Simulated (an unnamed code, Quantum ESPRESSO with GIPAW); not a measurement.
# C_Q, η_Q and the second-order shift of 7Li in Li3BrO

A plane-wave PAW calculation (PBE, the unnamed code) gives this electric field gradient, in 10²¹ V/m² and Cartesian axes, at one Li site of Li3BrO (atom 3; LiO2Br4; site symmetry 4/mmm):

```
      0.2797        0.0000        0.0000
      0.0000        0.2797        0.0000
      0.0000        0.0000       -0.5595
```

7Li has spin 3/2, Q = -0.0401 barn and |γ|/2π = 16.5483 MHz/T. The cell is the Pm-3m form of a database entry, atoms relaxed, static and at 0 K. 

**Task.** Find C_Q, η_Q and ν_Q, and the shift and width of the central transition under fast MAS at 16.4 T and 18.8 T.

1. The tensor is symmetric and traceless. Its eigenvalues, ordered by size, are V_xx = 0.2797, V_yy = 0.2797 and V_zz = -0.5595.

2. η_Q = (V_xx − V_yy)/V_zz = 0.000.

3. C_Q = eQV_zz/h. One unit of 10²¹ V/m² with one barn gives 24.18 MHz, so C_Q = 24.18 × −0.0401 × −0.5595 = 0.542 MHz. A spectrum shows its size, not its sign.

4. ν_Q = 3C_Q/[2I(2I−1)] = 0.271 MHz in size, and P_Q = |C_Q|√(1 + η²/3) = 0.542 MHz.

5. The resonances lie at ν0 = 271.39 and 311.11 MHz, so ν_Q/ν0 is 0.001 at most and second order holds. The centre of gravity moves by δ_Q = −(3/40)(P_Q/ν0)² F × 10⁶ ppm, with F = [I(I+1) − 3/4]/[I²(2I−1)²] = 0.3333: -0.0999 ppm at 16.4 T and -0.0760 ppm at 18.8 T.

6. Summing the second-order term over orientations gives a full width of 0.214 ppm (0.058 kHz) and 0.163 ppm (0.051 kHz). In ppm both fall as 1/B²: (16.4/18.8)² = 0.761. The spinning rate must pass the static width for this shape to show cleanly.

Run time: 2.4 s on 2 threads of Arm Neoverse N1, shared host (unnamed code, SCF and fields at the nuclei, PBE, Li3BrO, 5 atoms, k-mesh 4×4×4, cutoff 420 eV).

[Banner, clock, file and message-heading lines were taken out of the pw.x and gipaw.x logs.]

[Logs are printed without paths, hosts, clocks, repeated set-up lines and the standing remarks that a program may print on its own settings, such as how far it seeks lower states.]

[Hosts, paths, dates, database ids (printed as entryN), source tags and the programs' standing remarks are cut or masked in the printed files.]

[This study's Quantum ESPRESSO runs used a patched development version (8.0dev).]
